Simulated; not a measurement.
**Ga_Ca (0) in a 54-atom cell of CaO (Fm-3m)**

Aim: the structure, spin and electronic states of Ga_Ca in CaO (Fm-3m) with charge 0. The model is a cell of 54 host atoms with 1 Ca taken out and 1 Ga put in.

Main program and level: unnamed code; plane-wave PAW DFT, r2SCAN; relaxation and single points of a defect supercell.

## 1. The structure

The cell holds 54 atoms: 26 Ca, 27 O and 1 Ga. Its edges and angles: a = 10.173 Å, b = 10.173 Å, c = 10.173 Å, α = 60.0°, β = 60.0°, γ = 60.0°. It derives from CaO (space group Fm-3m). Nearest the centre at fractional (0.667, 0.667, 0.333): Ga51 at 0.00 Å, O28 at 2.40 Å, O44 at 2.40 Å, O32 at 2.40 Å, O34 at 2.40 Å, O46 at 2.40 Å, O50 at 2.40 Å, Ca21 at 3.39 Å.

Structure file:

```xyz
54
Lattice="0.0000 7.1931 7.1931 7.1931 0.0000 7.1931 7.1931 7.1931 0.0000" Properties=species:S:1:pos:R:3 pbc="T T T"
Ca    0.0000    0.0000    0.0000
O     2.3977    2.3977    2.3977
Ca    2.3977    2.3977    0.0000
O     4.7954    4.7954    2.3977
Ca    4.7954    4.7954    0.0000
O     7.1931    7.1931    2.3977
Ca    2.3977    0.0000    2.3977
O     4.7954    2.3977    4.7954
Ca    4.7954    2.3977    2.3977
O     7.1931    4.7954    4.7954
Ca    7.1931    4.7954    2.3977
O     9.5908    7.1931    4.7954
Ca    4.7954    0.0000    4.7954
O     7.1931    2.3977    7.1931
Ca    7.1931    2.3977    4.7954
O     9.5908    4.7954    7.1931
Ca    9.5908    4.7954    4.7954
O    11.9885    7.1931    7.1931
Ca    0.0000    2.3977    2.3977
O     2.3977    4.7954    4.7954
Ca    2.3977    4.7954    2.3977
O     4.7954    7.1931    4.7954
Ca    4.7954    7.1931    2.3977
O     7.1931    9.5908    4.7954
Ca    2.3977    2.3977    4.7954
O     4.7954    4.7954    7.1931
Ca    4.7954    4.7954    4.7954
O     7.1931    7.1931    7.1931
Ca    7.1931    7.1931    4.7954
O     9.5908    9.5908    7.1931
Ca    4.7954    2.3977    7.1931
O     7.1931    4.7954    9.5908
Ca    7.1931    4.7954    7.1931
O     9.5908    7.1931    9.5908
Ca    9.5908    7.1931    7.1931
O    11.9885    9.5908    9.5908
Ca    0.0000    4.7954    4.7954
O     2.3977    7.1931    7.1931
Ca    2.3977    7.1931    4.7954
O     4.7954    9.5908    7.1931
Ca    4.7954    9.5908    4.7954
O     7.1931   11.9885    7.1931
Ca    2.3977    4.7954    7.1931
O     4.7954    7.1931    9.5908
Ca    4.7954    7.1931    7.1931
O     7.1931    9.5908    9.5908
Ca    7.1931    9.5908    7.1931
O     9.5908   11.9885    9.5908
Ca    4.7954    4.7954    9.5908
O     7.1931    7.1931   11.9885
Ga    7.1931    7.1931    9.5908
O     9.5908    9.5908   11.9885
Ca    9.5908    9.5908    9.5908
O    11.9885   11.9885   11.9885
```

The host's dielectric constants go in as inputs: 3.85 for the electrons alone, 16.67 with the ions, computed on the host (DFPT, PBEsol, on the r2SCAN cell), and a cell off the functional's own equilibrium shifts the ionic part.

The cell's shortest repeat is 10.2 Å.

The total moment is held at 1 μB.

## 2. Geometry, r2SCAN

Random displacements of about 0.05 Å break the site symmetry at the start, so that the relaxation can reach a distorted minimum if there is one. Forces are taken at one point at (¼, ¼, ¼). The electron count is odd, so at least one spin is unpaired; this run locks the moment at 1 μB.

Contents of q0_M1.relax/input.yaml:

```yaml
crystal:
  lattice:
    - [0.0, 2.39769239, 2.39769239]
    - [2.39769239, 0.0, 2.39769239]
    - [2.39769239, 2.39769239, 0.0]
  atoms:
    - { symbol: Ca, position: [0.0, 0.0, 0.0] }
    - { symbol: O, position: [0.5, 0.5, 0.5] }
  supercell: [3, 3, 3]
  defects: [{ substitution: { at: 50, symbol: Ga } }]
basis:
  ecutwfc: 500
  xc_grid: 2
hamiltonian:
  xc: r2scan
  pseudopotentials: { kind: paw, paw: { folder: soft_1 } }
kpoints:
  mp_grid: { grid: [1, 1, 1], shift: [0.25, 0.25, 0.25] }
magnetization:
  spin_polarized: true
  initial_magnetization: 1
  spin_locking: { lock_magnetization: hard }
scf:
  occupations: { method: fixed }
  max_iter: 100
output:
  forces: true
  charged_corrections: { epsilon: 3.85, static_epsilon: 16.67 }
relax:
  f_tol: 0.02
  max_steps: 80
  random_displacement: { amplitude: 0.05, seed: 5015 }
checkpoint:
  write: "../q0_M1.relax.run"
  compress: false
  write_wavefunctions: true
  write_every: 100000
```

Command:

```
> dft run input.yaml --threads 4 --pin off --max-ram 7536MiB --backend cpu --events-out ev --progress --plain --runs-dir out
```

Numbers of over 12 decimals in the logs are rounded to 6 here.

Output:

```text
[... repeated set-up lines and file paths are left out, and long positions are rounded to six places ...]
Warning: This run holds its total moment fixed (magnetization.spin_locking.lock_magnetization: hard) and mixes its density by anderson or broyden (scf.mixing.algorithm, typed or taken by auto). [...]
Engine: dft, aarch64-unknown-linux-gnu
Pseudopotentials: kind: paw
Pseudopotential: Ca, paw, valence charge 10, recommended cutoff 500 eV (meta_gga), soft_1/Ca.paw
Pseudopotential: O, paw, valence charge 6, recommended cutoff 500 eV (meta_gga), soft_1/O.paw
Pseudopotential: Ga, paw, valence charge 13, recommended cutoff 500 eV (meta_gga), soft_1/Ga.paw
Functional definition: r2SCAN
  parameter k0 = 0.174
  parameter k1 = 0.065
  parameter a1 = 4.9479
  exchange = r2scan_x(k0 = k0, k1 = k1, a1 = a1)
  correlation = r2scan_c
Crystal: 54 atoms, lattice volume = 744.345 Å³
Basis set: ecut = 500 eV, 18883 PW (Γ), exchange–correlation on 150×150×150 points (8 copies of the dense FFT grid, shifted against one another)
Bands: 272, of which v1, the nominal top of the filled ones, is band 218 counted from 1 (217 counted from 0)
Symmetry: 1 space group operations
k-points: 1
Non-local potential: Ca, projectors of the file, l = 0: 3, l = 1: 2, l = 2: 2
Non-local potential: O, projectors of the file, l = 0: 2, l = 1: 2, l = 2: 1
Non-local potential: Ga, projectors of the file, l = 0: 2, l = 1: 2, l = 2: 3, l = 3: 1
PAW form: soft (Blöchl's): semilocal exchange-correlation on the pseudo side does not see the compensation charge
PAW frozen core: Ca, regenerated for the run's functional (the file was generated under x = pbe(κ = 0.804, μ = 0.219515), c = pbe(β = 0.066725))
PAW frozen core: O, regenerated for the run's functional (the file was generated under x = pbe(κ = 0.804, μ = 0.219515), c = pbe(β = 0.066725))
PAW frozen core: Ga, regenerated for the run's functional (the file was generated under x = pbe(κ = 0.804, μ = 0.219515), c = pbe(β = 0.066725))
PAW one-centre angular grid: Ca, 302 points (default); XC on 160 Gauss nodes
PAW one-centre angular grid: O, 302 points (default); XC on 160 Gauss nodes
PAW one-centre angular grid: Ga, 590 points (default); XC on 160 Gauss nodes
Initial density: superposition of atomic densities (chi_scale 0.1, normalization cell, long waves kept (reshape's long-wave potential 0.16 eV rms))
Starting moments: Σ|m| = 1 μB on 54 of 54 sites
Initial wavefunctions: pseudopotential atomic-orbital guess
Functional: x = r2scan, c = r2scan; τ floored in thin density (d = 2e-4 eV/Å³)
SCF iter   1: F=—  HF=-66609.521375 eV  |F-HF|=—  |Δ(HF+E_count)|=         —  Δρ=4.56e-2 (↑4.56e-2 ↓4.50e-2)  dr2=6.40e1  dr2_τ=3.28e-1  dr2_m=1.10e-2  M=1.000 μB ∫|m|=1.018 μB  β_m=1.20  ethr=3.10e-3  ⟨swp⟩=9.0  Hψ=2288  notcnv=0  defer=108
preconditioner: auto → Resta (q_TF=auto, 2.495 Å⁻¹)  ε∞=3.2  [insulator: Δε(μ)=0.036 eV  Ē_g=18.077 eV  n_scr=180 (ndim 8)  ℏωp=26.6 eV  f_vac=0.000  ε∞_Penn≈3.2]
spin=Collinear: Resta preconditioning applied to the charge; magnetization (m = ρ↑ − ρ↓) channel mixes plain (no charge-response kernel on spin).
SCF iter   2: F=—  HF=-66602.167753 eV  |F-HF|=—  |Δ(HF+E_count)|=    7.35e0  Δρ=2.04e-2 (↑1.86e-2 ↓2.04e-2)  dr2=1.19e1  dr2_τ=2.28e-1  dr2_m=1.28e-1  M=1.000 μB ∫|m|=1.180 μB  β_m=1.20  ethr=3.10e-3  ⟨swp⟩=4.5  Hψ=1231  notcnv=0  defer=101  κ⁻¹=1.0e0(r=1)
SCF iter   3: F=—  HF=-66601.806365 eV  |F-HF|=—  |Δ(HF+E_count)|=   3.61e-1  Δρ=1.23e-2 (↑1.23e-2 ↓1.20e-2)  dr2=5.09e0  dr2_τ=5.06e-2  dr2_m=7.71e-3  M=1.000 μB ∫|m|=1.293 μB  β_m=1.20  ethr=2.72e-3  ⟨swp⟩=2.0  Hψ=761  notcnv=0  defer=98  κ⁻¹=3.9e-2(r=2)
SCF iter   4: F=—  HF=-66602.835490 eV  |F-HF|=—  |Δ(HF+E_count)|=    1.03e0  Δρ=5.71e-3 (↑5.37e-3 ↓5.71e-3)  dr2=8.02e-1  dr2_τ=1.07e-2  dr2_m=1.85e-2  M=1.000 μB ∫|m|=1.262 μB  β_m=1.20  ethr=1.17e-3  ⟨swp⟩=3.0  Hψ=933  notcnv=0  defer=100  κ⁻¹=1.2e-2(r=3)
SCF iter   5: F=—  HF=-66603.101906 eV  |F-HF|=—  |Δ(HF+E_count)|=   2.66e-1  Δρ=3.09e-3 (↑3.09e-3 ↓2.99e-3)  dr2=1.69e-1  dr2_τ=4.08e-3  dr2_m=1.86e-3  M=1.000 μB ∫|m|=1.243 μB  β_m=1.20  ethr=1.84e-4  ⟨swp⟩=3.5  Hψ=952  notcnv=0  defer=104  κ⁻¹=2.9e-3(r=4)
SCF iter   6: F=—  HF=-66603.140182 eV  |F-HF|=—  |Δ(HF+E_count)|=   3.83e-2  Δρ=1.79e-3 (↑1.79e-3 ↓1.79e-3)  dr2=5.69e-2  dr2_τ=1.30e-3  dr2_m=3.29e-4  M=1.000 μB ∫|m|=1.245 μB  β_m=1.20  ethr=3.88e-5  ⟨swp⟩=3.0  Hψ=601  notcnv=0  defer=105  κ⁻¹=7.4e-4(r=5)
SCF iter   7: F=—  HF=-66603.157573 eV  |F-HF|=—  |Δ(HF+E_count)|=   1.74e-2  Δρ=4.02e-4 (↑4.02e-4 ↓3.96e-4)  dr2=3.05e-3  dr2_τ=9.18e-5  dr2_m=2.33e-5  M=1.000 μB ∫|m|=1.251 μB  β_m=1.20  ethr=1.31e-5  ⟨swp⟩=4.0  Hψ=619  notcnv=0  defer=105  κ⁻¹=1.2e-4(r=6)
SCF iter   8: F=—  HF=-66603.161141 eV  |F-HF|=—  |Δ(HF+E_count)|=   3.57e-3  Δρ=2.10e-4 (↑2.08e-4 ↓2.10e-4)  dr2=4.80e-4  dr2_τ=3.01e-5  dr2_m=2.18e-6  M=1.000 μB ∫|m|=1.250 μB  β_m=1.20  ethr=7.00e-7  ⟨swp⟩=2.0  Hψ=662  notcnv=0  defer=105  κ⁻¹=5.2e-6(r=7)
SCF iter   9: F=—  HF=-66603.161779 eV  |F-HF|=—  |Δ(HF+E_count)|=   6.37e-4  Δρ=1.17e-4 (↑1.17e-4 ↓1.15e-4)  dr2=1.37e-4  dr2_τ=9.07e-6  dr2_m=1.37e-6  M=1.000 μB ∫|m|=1.250 μB  β_m=1.20  ethr=1.10e-7  ⟨swp⟩=2.0  Hψ=810  notcnv=0  defer=105  κ⁻¹=1.6e-6(r=8)
SCF iter  10: F=—  HF=-66603.161982 eV  |F-HF|=—  |Δ(HF+E_count)|=   2.04e-4  Δρ=2.02e-5 (↑2.02e-5 ↓1.99e-5)  dr2=5.70e-6  dr2_τ=1.65e-7  dr2_m=1.01e-7  M=1.000 μB ∫|m|=1.249 μB  β_m=1.20  ethr=3.15e-8  ⟨swp⟩=2.0  Hψ=881  notcnv=0  defer=105  κ⁻¹=1.3e-6(r=8)
SCF iter  11: F=-66603.161985 eV  HF=-66603.161984 eV  |F-HF|=9.88e-7  |Δ(HF+E_count)|=   1.98e-6  Δρ=1.02e-5 (↑1.00e-5 ↓1.02e-5)  dr2=1.47e-6  dr2_τ=3.66e-8  dr2_m=1.01e-8  M=1.000 μB ∫|m|=1.250 μB  ethr=1.31e-9  ⟨swp⟩=3.0  Hψ=1070  notcnv=0
SCF 1 converged in 11 iterations: F = -66603.161985 eV  dr2 = 1.47e-6
  greatest PAW one-centre occupation: 0.996 electrons in one spin orbital (limit 2), on the Ga atom at site 50 (counted from 0), in its partial waves of l = 2
relax step   1: F+E_penalty+E_count = -66603.16198523 eV  Δ(F+E_penalty+E_count) = +0.000e0 eV  max|allowed force component| = 8.033e-1 eV/Å  Δτ_max = 0.0000 Å  (11 SCF iters, dr2 threshold 1.00e-5 eV, accepted)
[... the SCF cycles and remarks between the steps are left out from here to the last step ...]
relax step   2: F+E_penalty+E_count = -66602.57256034 eV  Δ(F+E_penalty+E_count) = +5.894e-1 eV  max|allowed force component| = 1.049e0 eV/Å  Δτ_max = 0.1685 Å  (8 SCF iters, dr2 threshold 4.03e-5 eV, rejected (line search))
[...]
relax step   6: F+E_penalty+E_count = -66603.80371751 eV  Δ(F+E_penalty+E_count) = +6.026e-2 eV  max|allowed force component| = 1.406e0 eV/Å  Δτ_max = 0.1945 Å  (8 SCF iters, dr2 threshold 5.15e-5 eV, rejected (line search))
relax step   7: F+E_penalty+E_count = -66603.93774063 eV  Δ(F+E_penalty+E_count) = -7.376e-2 eV  max|allowed force component| = 1.386e-1 eV/Å  Δτ_max = 0.0972 Å  (11 SCF iters, accepted)
relax step   8: F+E_penalty+E_count = -66603.96228876 eV  Δ(F+E_penalty+E_count) = -2.455e-2 eV  max|allowed force component| = 1.960e-2 eV/Å  Δτ_max = 0.0518 Å  (7 SCF iters, dr2 threshold 7.17e-6 eV, accepted)
relax step   9: F+E_penalty+E_count = -66603.96229054 eV  Δ(F+E_penalty+E_count) = -1.781e-6 eV  max|allowed force component| = 2.060e-2 eV/Å  Δτ_max = 0.0000 Å  (5 SCF iters, accepted)
SCF iter   1: F=—  HF=-66603.960683 eV  |F-HF|=—  |Δ(HF+E_count)|=         —  Δρ=1.54e-4 (↑7.72e-5 ↓1.54e-4)  dr2=1.88e-4  dr2_τ=2.92e-4  dr2_m=2.04e-5  M=1.000 μB ∫|m|=1.220 μB  β_m=1.20  ethr=3.77e-7  ⟨swp⟩=5.0  Hψ=1131  notcnv=0  defer=104
SCF iter   2: F=—  HF=-66603.961007 eV  |F-HF|=—  |Δ(HF+E_count)|=   3.25e-4  Δρ=8.22e-5 (↑8.22e-5 ↓6.59e-5)  dr2=7.67e-5  dr2_τ=8.13e-7  dr2_m=8.88e-7  M=1.000 μB ∫|m|=1.220 μB  β_m=1.20  ethr=4.31e-8  ⟨swp⟩=2.5  Hψ=1100  notcnv=0  defer=104  κ⁻¹=1.0e0(r=1)
SCF iter   3: F=—  HF=-66603.962445 eV  |F-HF|=—  |Δ(HF+E_count)|=   1.44e-3  Δρ=5.02e-5 (↑4.34e-5 ↓5.02e-5)  dr2=3.15e-5  dr2_τ=2.98e-7  dr2_m=1.34e-7  M=1.000 μB ∫|m|=1.220 μB  β_m=1.20  ethr=1.76e-8  ⟨swp⟩=2.0  Hψ=570  notcnv=0  defer=96  κ⁻¹=3.3e-2(r=2)
SCF iter   4: F=—  HF=-66603.962443 eV  |F-HF|=—  |Δ(HF+E_count)|=   2.29e-6  Δρ=1.26e-5 (↑1.26e-5 ↓9.89e-6)  dr2=2.52e-6  dr2_τ=3.59e-8  dr2_m=1.39e-7  M=1.000 μB ∫|m|=1.220 μB  β_m=1.20  ethr=7.25e-9  ⟨swp⟩=2.0  Hψ=672  notcnv=0  defer=96  κ⁻¹=6.4e-3(r=3)
SCF iter   5: F=—  HF=-66603.962444 eV  |F-HF|=—  |Δ(HF+E_count)|=   9.75e-7  Δρ=6.08e-6 (↑6.08e-6 ↓5.76e-6)  dr2=9.78e-7  dr2_τ=1.19e-8  dr2_m=3.84e-9  M=1.000 μB ∫|m|=1.220 μB  β_m=1.20  ethr=5.79e-10  ⟨swp⟩=2.0  Hψ=633  notcnv=0  defer=96  κ⁻¹=7.2e-4(r=4)
SCF iter   6: F=—  HF=-66603.962444 eV  |F-HF|=—  |Δ(HF+E_count)|=   2.86e-7  Δρ=3.08e-6 (↑2.73e-6 ↓3.08e-6)  dr2=1.85e-7  dr2_τ=1.74e-9  dr2_m=1.95e-9  M=1.000 μB ∫|m|=1.220 μB  β_m=1.20  ethr=2.25e-10  ⟨swp⟩=2.0  Hψ=674  notcnv=0  defer=96  κ⁻¹=1.7e-4(r=5)
SCF iter   7: F=-66603.962444 eV  HF=-66603.962444 eV  |F-HF|=5.53e-10  |Δ(HF+E_count)|=   1.60e-8  Δρ=1.22e-6 (↑1.22e-6 ↓1.12e-6)  dr2=2.68e-8  dr2_τ=3.21e-10  dr2_m=1.03e-10  M=1.000 μB ∫|m|=1.220 μB  ethr=2.30e-11  ⟨swp⟩=3.5  Hψ=1423  notcnv=0
SCF 10 converged in 7 iterations: F = -66603.962444 eV  dr2 = 2.68e-8
relax step  10: F+E_penalty+E_count = -66603.96244402 eV  Δ(F+E_penalty+E_count) = -1.535e-4 eV  max|allowed force component| = 2.648e-3 eV/Å  Δτ_max = 0.0045 Å  (7 SCF iters, accepted)
NSCF: frozen V_eff on 1 k-points
the band table was solved once a step of the walk had ended and its energy, with any forces and stress, was formed, with the checks that follow a solve (2443 applications of the Hamiltonian). They found nothing against the state; [...]
iter 1 solved again at ethr=6.15e-12 eV; its pass at ethr=3.10e-3 eV (dr2=2.67e-8 eV) is discarded
SCF iter   1: F=—  HF=-66603.962444 eV  |F-HF|=—  |Δ(HF+E_count)|=         —  Δρ=1.22e-6 (↑1.22e-6 ↓1.12e-6)  dr2=2.68e-8  dr2_τ=3.22e-10  dr2_m=1.03e-10  M=1.000 μB ∫|m|=1.220 μB  β_m=1.20  ethr=6.15e-12  ⟨swp⟩=1.0  Hψ=1510  notcnv=0
SCF iter   2: F=-66603.962444 eV  HF=-66603.962444 eV  |F-HF|=2.98e-9  |Δ(HF+E_count)|=   1.56e-9  Δρ=8.14e-7 (↑7.89e-7 ↓8.14e-7)  dr2=1.33e-8  dr2_τ=1.33e-10  dr2_m=6.29e-12  M=1.000 μB ∫|m|=1.220 μB  ethr=6.15e-12  ⟨swp⟩=3.0  Hψ=1023  notcnv=0
SCF 11 converged in 2 iterations: F = -66603.962444 eV  dr2 = 1.33e-8
NSCF: frozen V_eff on 1 k-points
the band table was solved once a step of the walk had ended and its energy, with any forces and stress, was formed, with the checks that follow a solve (1745 applications of the Hamiltonian). They found nothing against the state; [...]
SCF converged after 2 iterations
Stability not checked: this state was not tested for a lower state beside it, because the mixer in use, unlike msr1, does not test its closes by its own steps (another_mixer; see scf.mixing.algorithm and scf.lower_state_search)
Magnetization: 1.0000 μB (218.0000 up, 217.0000 down)
Absolute magnetization: 1.1475 μB (∫|ρ↑−ρ↓|, with the PAW one-centre terms)
Spin contamination: 0.0042 ħ² per cell (⟨S²⟩ above its minimum at these occupations)
Per-site moments (μB) at R_I (Å): [(0.00292157, 0.931484), (-7.505405966516477e-5, 0.987953), (9.250508765453657e-6, 0.988408), [... 51 left out ...]
Free energy (F): -66603.962444 eV
Harris-Foulkes:  -66603.962444 eV  (|F-HF|=2.98e-9)
Internal energy: -66603.962444 eV  (E = F + TS)
E sigma→0 (E₀):  -66603.962444 eV
Fermi energy:    9.813554 (↑ 9.813554, ↓ 7.315166) eV
--- Per-component energies (eV) ---
  E_band       = -2996.967871
  E_kinetic    = 11375.103450
  E_local      = -24912.019445  (includes V_loc(G=0)·N_el)
  E_nonlocal   = 3633.977558
  E_hartree    = 8726.734779
  E_xc         = -5332.541294
  E_vxc        = -7570.548542  (∫ρ·V_xc dr)
  E_paw        = -29100.760938  (= ΣΔE_a)
  E_vpaw       = -3441.993358  (= ΣTr[D̂ρ^β])
  E_aug_tail   = 0.007266  (compensation charges beyond the density's cutoff)
  E_vtau       = 465.034980  (kinetic-family band-sum trace: ∫τ·v_τ [+ j·A + Jᵃ·Aᵃ] dr)
  E_ewald      = -30987.211040
  E_core_change = -7.252780  (= ΣΔE_core)
  E_smearing   = -0.000000  (= −TS)
  E_closure    = 0.000000  (closes the sum)
  Σ components = -66603.962444   (vs F -66603.962444, Δ=0.00e0)
--- Forces (eV/Å), atoms counted from 1 ---
  atom   1  Ca    -0.00015679    -0.00027620    -0.00145994
  atom   2  O     -0.00081219    -0.00104205    -0.00016877
  [... 25 atoms left out ...]
  atom  28  O     -0.00113647    -0.00069173    -0.00218842
  [... 3 atoms left out ...]
  atom  32  O     -0.00146360    -0.00305027    -0.00120033
  atom  33  Ca     0.00021878    -0.00036265    -0.00011700
  atom  34  O      0.00150310    -0.00066116    -0.00044072
  atom  35  Ca    -0.00028647    -0.00011107     0.00070322
  [... 8 atoms left out ...]
  atom  44  O     -0.00197942    -0.00106523    -0.00139173
  atom  45  Ca    -0.00062137     0.00015705    -0.00082515
  atom  46  O     -0.00042563     0.00002307    -0.00072325
  [... 3 atoms left out ...]
  atom  50  O     -0.00068664    -0.00074228     0.00205459
  atom  51  Ga     0.00149495     0.00028043     0.00139769
  [... 3 atoms left out ...]
  max |Σ_I F_I| component: 2.12e-2 eV/Å
--- Band table (eV) ---
  k-point 0 ↑: bands = ["-31.7841", "-31.7538", "-31.7537", "-31.6476", [... 264 left out ...] "15.8009", "15.8009", "15.8141", "15.8429"]
  k-point 0 ↓: bands = ["-31.7799", "-31.7496", "-31.7495", "-31.6482", [... 264 left out ...] "15.8069", "15.8069", "15.8161", "15.8535"]
--- Relaxed structure (10 steps of the walk, 8 accepted, 0 SCFs on fresh bases) ---
  F+E_penalty+E_count = -66603.96244402 eV   max|allowed force component| = 2.648e-3 eV/Å
  atoms:
    - { symbol: Ca, position: [0.002409, 0.002789, -0.001407] }
    - { symbol: O, position: [0.166602, 0.166972, 0.167470] }
    [... 25 atoms left out ...]
    - { symbol: O, position: [0.509645, 0.510023, 0.483363] }
    [... 3 atoms left out ...]
    - { symbol: O, position: [0.509680, 0.817152, 0.176242] }
    - { symbol: Ca, position: [0.327508, 0.666070, 0.332269] }
    - { symbol: O, position: [0.485871, 0.845834, 0.512028] }
    - { symbol: Ca, position: [0.334610, 0.671787, 0.663694] }
    [... 8 atoms left out ...]
    - { symbol: O, position: [0.816812, 0.510021, 0.176203] }
    - { symbol: Ca, position: [0.665694, 0.327889, 0.332256] }
    - { symbol: O, position: [0.845479, 0.486234, 0.512034] }
    [... 3 atoms left out ...]
    - { symbol: O, position: [0.845461, 0.845835, 0.152436] }
    - { symbol: Ga, position: [0.650704, 0.651045, 0.317262] }
    [... 3 atoms left out ...]
```

It took 5.9 min on 4 threads of Arm Neoverse V1, shared host; peak memory 3.2 GiB; 23 min of CPU time.

Step by step:

```
step  energy less that of the first step (eV)  largest force component (eV/Å)
   1                                   0.0000                          0.8033
   2                                   0.5894                          1.0494
   3                                  -0.5858                          0.1222
   4                                  -0.6214                          0.1724
   5                                  -0.7020                          0.2270
   6                                  -0.6417                          1.4056
   7                                  -0.7758                          0.1386
   8                                  -0.8003                          0.0196
   9                                  -0.8003                          0.0206
  10                                  -0.8005                          0.0026
```

Relaxation steps 2, 6 were tried and not accepted.

The atoms that moved most (Å, from the sites as typed, ahead of the random displacement, the mean shift of all atoms taken out):

```
atom      dx      dy      dz  length
Ga51  -0.227  -0.227  -0.227   0.394
 O46  -0.012   0.177  -0.012   0.178
 O34   0.177  -0.012  -0.012   0.178
 O50  -0.012  -0.012   0.177   0.178
 O32  -0.047   0.142  -0.047   0.157
 O28  -0.047  -0.047   0.141   0.156
 O44   0.141  -0.047  -0.047   0.156
Ca39  -0.059  -0.005  -0.059   0.084
```

The largest force component ends at 0.0026 eV/Å, within the tolerance of 0.02 eV/Å. The energy fell by 0.80 eV, counted from the randomly displaced start.

Neighbours of Ga51 at the end:

```
atom  distance (Å)
 O32         2.045
 O28         2.045
 O44         2.045
 O50         2.819
 O46         2.819
 O34         2.819
Ca45         3.142
Ca49         3.142
Ca33         3.142
```

(Continued in part 2 of 2.)

[Logs are printed without paths, hosts, clocks, repeated set-up lines and the standing remarks that a program may print on its own settings, such as how far it seeks lower states.]

[Hosts, paths, dates, database ids (printed as entryN), source tags and the programs' standing remarks are cut or masked in the printed files.]

[A defect's name tells the site on which it was built; relaxed atoms can leave that site.]

[For some hosts the program warned that the k-mesh of the response run may be too coarse for force constants and the static dielectric constant; such warnings are not shown here.]
